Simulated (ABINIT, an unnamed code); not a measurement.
# How the form of the self-energy moves the gap of BaF2 (Frankdicksonite)

Aim: compare treatments of exchange, screening and correlation for the gap of BaF2 (Frankdicksonite).

Calculated with ABINIT 10.8.3; LDA and many-body steps on it, plane waves.

This is a report of a sequence of runs, with most program output left out.

## Step 1: The structure

The structure is cubic, space group Fm-3m (No. 225). Conventional cell: a = 6.200 Å, b = 6.200 Å, c = 6.200 Å, α = 90.00°, β = 90.00°, γ = 90.00°. Nearest to Ba lie 8 F at 2.68 Å. Nearest to F lie 4 Ba at 2.68 Å. Farther neighbours and most contacts between anions are not listed.

The cell and positions come from the Crystallography Open Database and are kept as given unless a step says otherwise. Spin-orbit coupling is left out unless a step names it.

## Step 2: Empty states on the mesh, 4×4×4 mesh, 155 bands

This step: ABINIT 10.8.3; DFT, LDA, plane waves, norm-conserving pseudopotentials.

The sums over transitions need many empty states on a uniform mesh; this step solves for them.

Contents of run.abi:

```
acell 3*1.0 Angstrom
rprim 
  0.000000000000 3.100050000000 3.100050000000
  3.100050000000 0.000000000000 3.100050000000
  3.100050000000 3.100050000000 0.000000000000
ntypat 2
znucl 56 9
natom 3
typat 1 2 2
xred 
  0.000000000000 0.000000000000 0.000000000000
  0.250000000000 0.250000000000 0.250000000000
  0.750000000000 0.750000000000 0.750000000000
pp_dirpath "pseudos"
pseudos "Ba.upf, F.upf"
ecut 36
ngkpt 4 4 4
nshiftk 1
shiftk 0 0 0
kptopt 1
chksymbreak 0
irdden 1
istwfk *1
nband 155
prtvol 0
optdriver 6
gwr_task "HDIAGO"
paral_kgb 0
occopt 1
indata_prefix "in"
outdata_prefix "out"
tmpdata_prefix "tmp"
```

On the command line:

```bash
OMP_NUM_THREADS=1 mpirun -n 4 abinit run.abi > log
```

The job ended after 85 s (4 MPI ranks of Arm Neoverse V2, shared host; peak memory 3.9 GiB).

This step gave:

| Property | Result |
| --- | --- |
| gap | 6.433 eV |
| k of the valence top | -0.25, 0.25, 0 |
| k of the conduction bottom | 0, 0, 0 |
| least direct gap | 6.526 eV |
| k points computed | 8 |
| lowest point of the top converged band, above the valence top | 94.5661 eV |

On this mesh the gap is 6.433 eV.

The density comes from a self-consistent run that is not shown.

## Step 3: Screening, 4×4×4 mesh, 67 bands, screening to 114.3 eV

The RPA dielectric matrix is built and inverted for each q.

This step: RPA screening on LDA, plane waves, norm-conserving pseudopotentials.

run.abi: that of step 2 with these lines changed.

```diff
@@ -21,10 +21,11 @@
 chksymbreak 0
-irdden 1
 istwfk *1
-nband 155
-prtvol 0
-optdriver 6
-gwr_task "HDIAGO"
-paral_kgb 0
 occopt 1
+irdwfk 1
+optdriver 3
+nband 67
+ecuteps 4.2
+inclvkb 2
+awtr 1
+symchi 1
 indata_prefix "in"
```

Run time: 14 s. Hardware: 4 MPI ranks; peak memory 0.78 GiB.

Numbers from this step:

```yaml
eps_infinity_with_local_fields_on_this_mesh_along_the_program_s_q_direction: 2.305
the_same_without_local_fields: 2.565
plasma_frequency: 23.57 eV
plane_waves_in_the_screening_matrix: 169
```

Local fields lower ε∞ by 10 %.

## Step 4: G0W0, Godby-Needs plasmon pole

The self-energy is evaluated for the states that the input lists, and the levels follow from it, in one-shot runs by the linearised quasiparticle equation.

This step: G0W0 on LDA, plane waves, norm-conserving pseudopotentials.

run.abi: that of step 3 with these lines changed.

```diff
@@ -24,8 +24,17 @@
 irdwfk 1
-optdriver 3
+optdriver 4
 nband 67
+gwcalctyp 0
+ecutsigx 36
+symsigma 1
+nkptgw 2
+kptgw 
+  -0.2500000000 0.2500000000 0.0000000000
+  0.0000000000 0.0000000000 0.0000000000
+bdgw 
+  11 14
+  10 15
 ecuteps 4.2
-inclvkb 2
-awtr 1
-symchi 1
+irdscr 1
+ppmodel 1
 indata_prefix "in"
```

It took 6.1 s on 4 MPI ranks; peak memory 0.7 GiB.

Numbers from this step:

```
G0W0 gap on the points computed              : 9.637 eV
starting gap on the mesh                     : 6.433 eV
k of the valence top                         : -0.25, 0.25, 0
k of the conduction bottom                   : 0, 0, 0
Z at the valence top                         : 0.793
Z at the conduction bottom                   : 0.889
least direct G0W0 gap on the computed points : 9.751 eV
```

The gap on the mesh goes from 6.43 eV to 9.64 eV, a correction of +3.20 eV.

## Step 5: G0W0, von der Linden-Horsch plasmon pole

run.abi: that of step 4 with these lines changed.

```diff
@@ -38,3 +38,3 @@
 irdscr 1
-ppmodel 1
+ppmodel 3
 indata_prefix "in"
```

The job ended after 4.2 s (4 MPI ranks; peak memory 0.68 GiB; 17 s of CPU time).

Numbers from this step:

```
G0W0 gap on the points computed              : 9.795 eV
starting gap on the mesh                     : 6.433 eV
k of the valence top                         : -0.25, 0.25, 0
k of the conduction bottom                   : 0, 0, 0
Z at the valence top                         : 0.878
Z at the conduction bottom                   : 0.926
least direct G0W0 gap on the computed points : 9.922 eV
```

Against G0W0 in ABINIT (4×4×4 mesh, 67 bands, screening to 114.3 eV, Godby-Needs plasmon pole), the gap moves by +0.158 eV.

## Step 6: G0W0, Hybertsen-Louie plasmon pole

run.abi: that of step 5 with these lines changed.

```diff
@@ -38,3 +38,3 @@
 irdscr 1
-ppmodel 3
+ppmodel 2
 indata_prefix "in"
```

The job ended after 6 s (4 MPI ranks; peak memory 0.69 GiB; 24 s of CPU time).

This step gave:

```
G0W0 gap on the points computed              : 10.30 eV
starting gap on the mesh                     : 6.433 eV
k of the valence top                         : -0.25, 0.25, 0
k of the conduction bottom                   : 0, 0, 0
least direct G0W0 gap on the computed points : 10.43 eV
```

Against G0W0 in ABINIT (4×4×4 mesh, 67 bands, screening to 114.3 eV, Godby-Needs plasmon pole), the gap moves by +0.664 eV.

## Step 7: One-shot Hartree-Fock

This step: one-shot Hartree-Fock on LDA, plane waves, norm-conserving pseudopotentials.

run.abi: that of step 6 with these lines changed.

```diff
@@ -25,4 +25,4 @@
 optdriver 4
-nband 67
-gwcalctyp 0
+nband 16
+gwcalctyp 5
 ecutsigx 36
@@ -36,5 +36,4 @@
   10 15
-ecuteps 4.2
-irdscr 1
-ppmodel 2
+ixc_sigma 40
+fftgw 31
 indata_prefix "in"
```

Run time: 2.7 s. Hardware: 4 MPI ranks; peak memory 0.2 GiB; 11 s of CPU time.

This step gave:

```yaml
quasiparticle_gap_on_the_points_computed: 18.46 eV
starting_gap_on_the_mesh: 6.433 eV
k_of_the_valence_top: -0.25, 0.25, 0
k_of_the_conduction_bottom: 0, 0, 0
least_direct_quasiparticle_gap_on_the_computed_points: 18.61 eV
```

Against G0W0 in ABINIT (4×4×4 mesh, 67 bands, screening to 114.3 eV, Godby-Needs plasmon pole), the gap moves by +8.820 eV.

## Step 8: Screening, 4×4×4 mesh, 67 bands, screening to 114.3 eV

This step: RPA screening on LDA, plane waves, norm-conserving pseudopotentials.

run.abi: that of step 7 with these lines changed.

```diff
@@ -24,16 +24,14 @@
 irdwfk 1
-optdriver 4
-nband 16
-gwcalctyp 5
-ecutsigx 36
-symsigma 1
-nkptgw 2
-kptgw 
-  -0.2500000000 0.2500000000 0.0000000000
-  0.0000000000 0.0000000000 0.0000000000
-bdgw 
-  11 14
-  10 15
-ixc_sigma 40
-fftgw 31
+optdriver 3
+nband 67
+ecuteps 4.2
+inclvkb 2
+awtr 1
+symchi 1
+gwcalctyp 2
+nfreqre 16
+freqremax 40 eV
+nfreqim 8
+spmeth 1
+nomegasf 120
 indata_prefix "in"
```

Wall time 20 s (4 MPI ranks); peak memory 0.96 GiB.

This step gave:

| Item | Value |
| --- | --- |
| ε∞ with local fields, on this mesh, along the program's q direction | 2.309 |
| the same without local fields | 2.569 |
| plasma frequency | 23.57 eV |
| plane waves in the screening matrix | 169 |

## Step 9: G0W0, contour deformation

This step: G0W0 on LDA, plane waves, norm-conserving pseudopotentials.

run.abi: that of step 8 with these lines changed.

```diff
@@ -24,14 +24,16 @@
 irdwfk 1
-optdriver 3
+optdriver 4
 nband 67
+gwcalctyp 2
+ecutsigx 36
+symsigma 1
+nkptgw 2
+kptgw 
+  -0.2500000000 0.2500000000 0.0000000000
+  0.0000000000 0.0000000000 0.0000000000
+bdgw 
+  11 14
+  10 15
 ecuteps 4.2
-inclvkb 2
-awtr 1
-symchi 1
-gwcalctyp 2
-nfreqre 16
-freqremax 40 eV
-nfreqim 8
-spmeth 1
-nomegasf 120
+irdscr 1
 indata_prefix "in"
```

Elapsed: 5.1 s, on 4 MPI ranks; peak memory 0.75 GiB.

Numbers from this step:

```yaml
g0w0_gap_on_the_points_computed: 9.62 eV
starting_gap_on_the_mesh: 6.433 eV
k_of_the_valence_top: -0.25, 0.25, 0
k_of_the_conduction_bottom: 0, 0, 0
least_direct_g0w0_gap_on_the_computed_points: 9.731 eV
```

Against G0W0 in ABINIT (4×4×4 mesh, 67 bands, screening to 114.3 eV, Godby-Needs plasmon pole), the gap moves by −0.017 eV.

## Step 10: Side by side

Times are wall times on 4 MPI ranks of Arm Neoverse V2, shared host, good to a factor of about two. A run's time includes the screening step that it read.

```
                                     run   mesh  bands  screening cutoff (eV)  DFT gap (eV)  gap on the mesh (eV)  direct (eV)  ε∞ used   time
          G0W0, Godby-Needs plasmon pole  4×4×4     67                  114.3         6.433                 9.637        9.751     2.31   20 s
G0W0, von der Linden-Horsch plasmon pole  4×4×4     67                  114.3         6.433                 9.795        9.922     2.31   19 s
      G0W0, Hybertsen-Louie plasmon pole  4×4×4     67                  114.3         6.433                10.301       10.429     2.31   20 s
                   one-shot Hartree-Fock  4×4×4      -                      -         6.433                18.457       18.606        -  2.7 s
               G0W0, contour deformation  4×4×4     67                  114.3         6.433                 9.620        9.731     2.31   25 s
```

## Step 11: Outcome

```yaml
g0w0_godby_needs_plasmon_pole: 9.637 eV
g0w0_von_der_linden_horsch_plasmon_pole: 9.795 eV
g0w0_hybertsen_louie_plasmon_pole: 10.301 eV
one_shot_hartree_fock: 18.457 eV
g0w0_contour_deformation: 9.620 eV
known_limits: not at the basis limit; no spin-orbit coupling
```

**Reading.** G0W0, von der Linden-Horsch plasmon pole: +0.158 eV against G0W0, Godby-Needs plasmon pole. G0W0, Hybertsen-Louie plasmon pole: +0.664 eV against G0W0, Godby-Needs plasmon pole. One-shot Hartree-Fock: +8.820 eV against G0W0, Godby-Needs plasmon pole. G0W0, contour deformation: −0.017 eV against G0W0, Godby-Needs plasmon pole. Bare exchange alone opens the gap to 18.46 eV; against G0W0, correlation takes back 8.82 eV. Bands and cutoff are finite, so the gap is not at the basis limit. The miss can reach some tenths of an eV and take either sign; the mesh is an error of its own. In the G0W0 runs levels were corrected at 2 k points alone, so a gap called «on the mesh» is the least over those, and an edge elsewhere would be missed. The many-body steps are scalar-relativistic: spin-orbit coupling is not in them.

[Paths, hosts, dates, memory and timing lines, banners, echoed tables and standing remarks are left out of the program output.]

[Logs are printed without paths, hosts, clocks, repeated set-up lines and the standing remarks that a program may print on its own settings, such as how far it seeks lower states.]

[Runs of the session that timed out or met a known fault of the program may be left out.]

[Hosts, paths, dates, database ids (printed as entryN), source tags and the programs' standing remarks are cut or masked in the printed files.]

[G0W0 gaps are taken among the corrected bands and points alone; a level outside them can change the order at an edge.]

[Where the unnamed code stands beside ABINIT at settings called matched, ABINIT's density can come from a denser mesh and the files from another edition; pairs whose starting gaps differed by over 0.03 eV were left out, so agreement reads better than it is.]
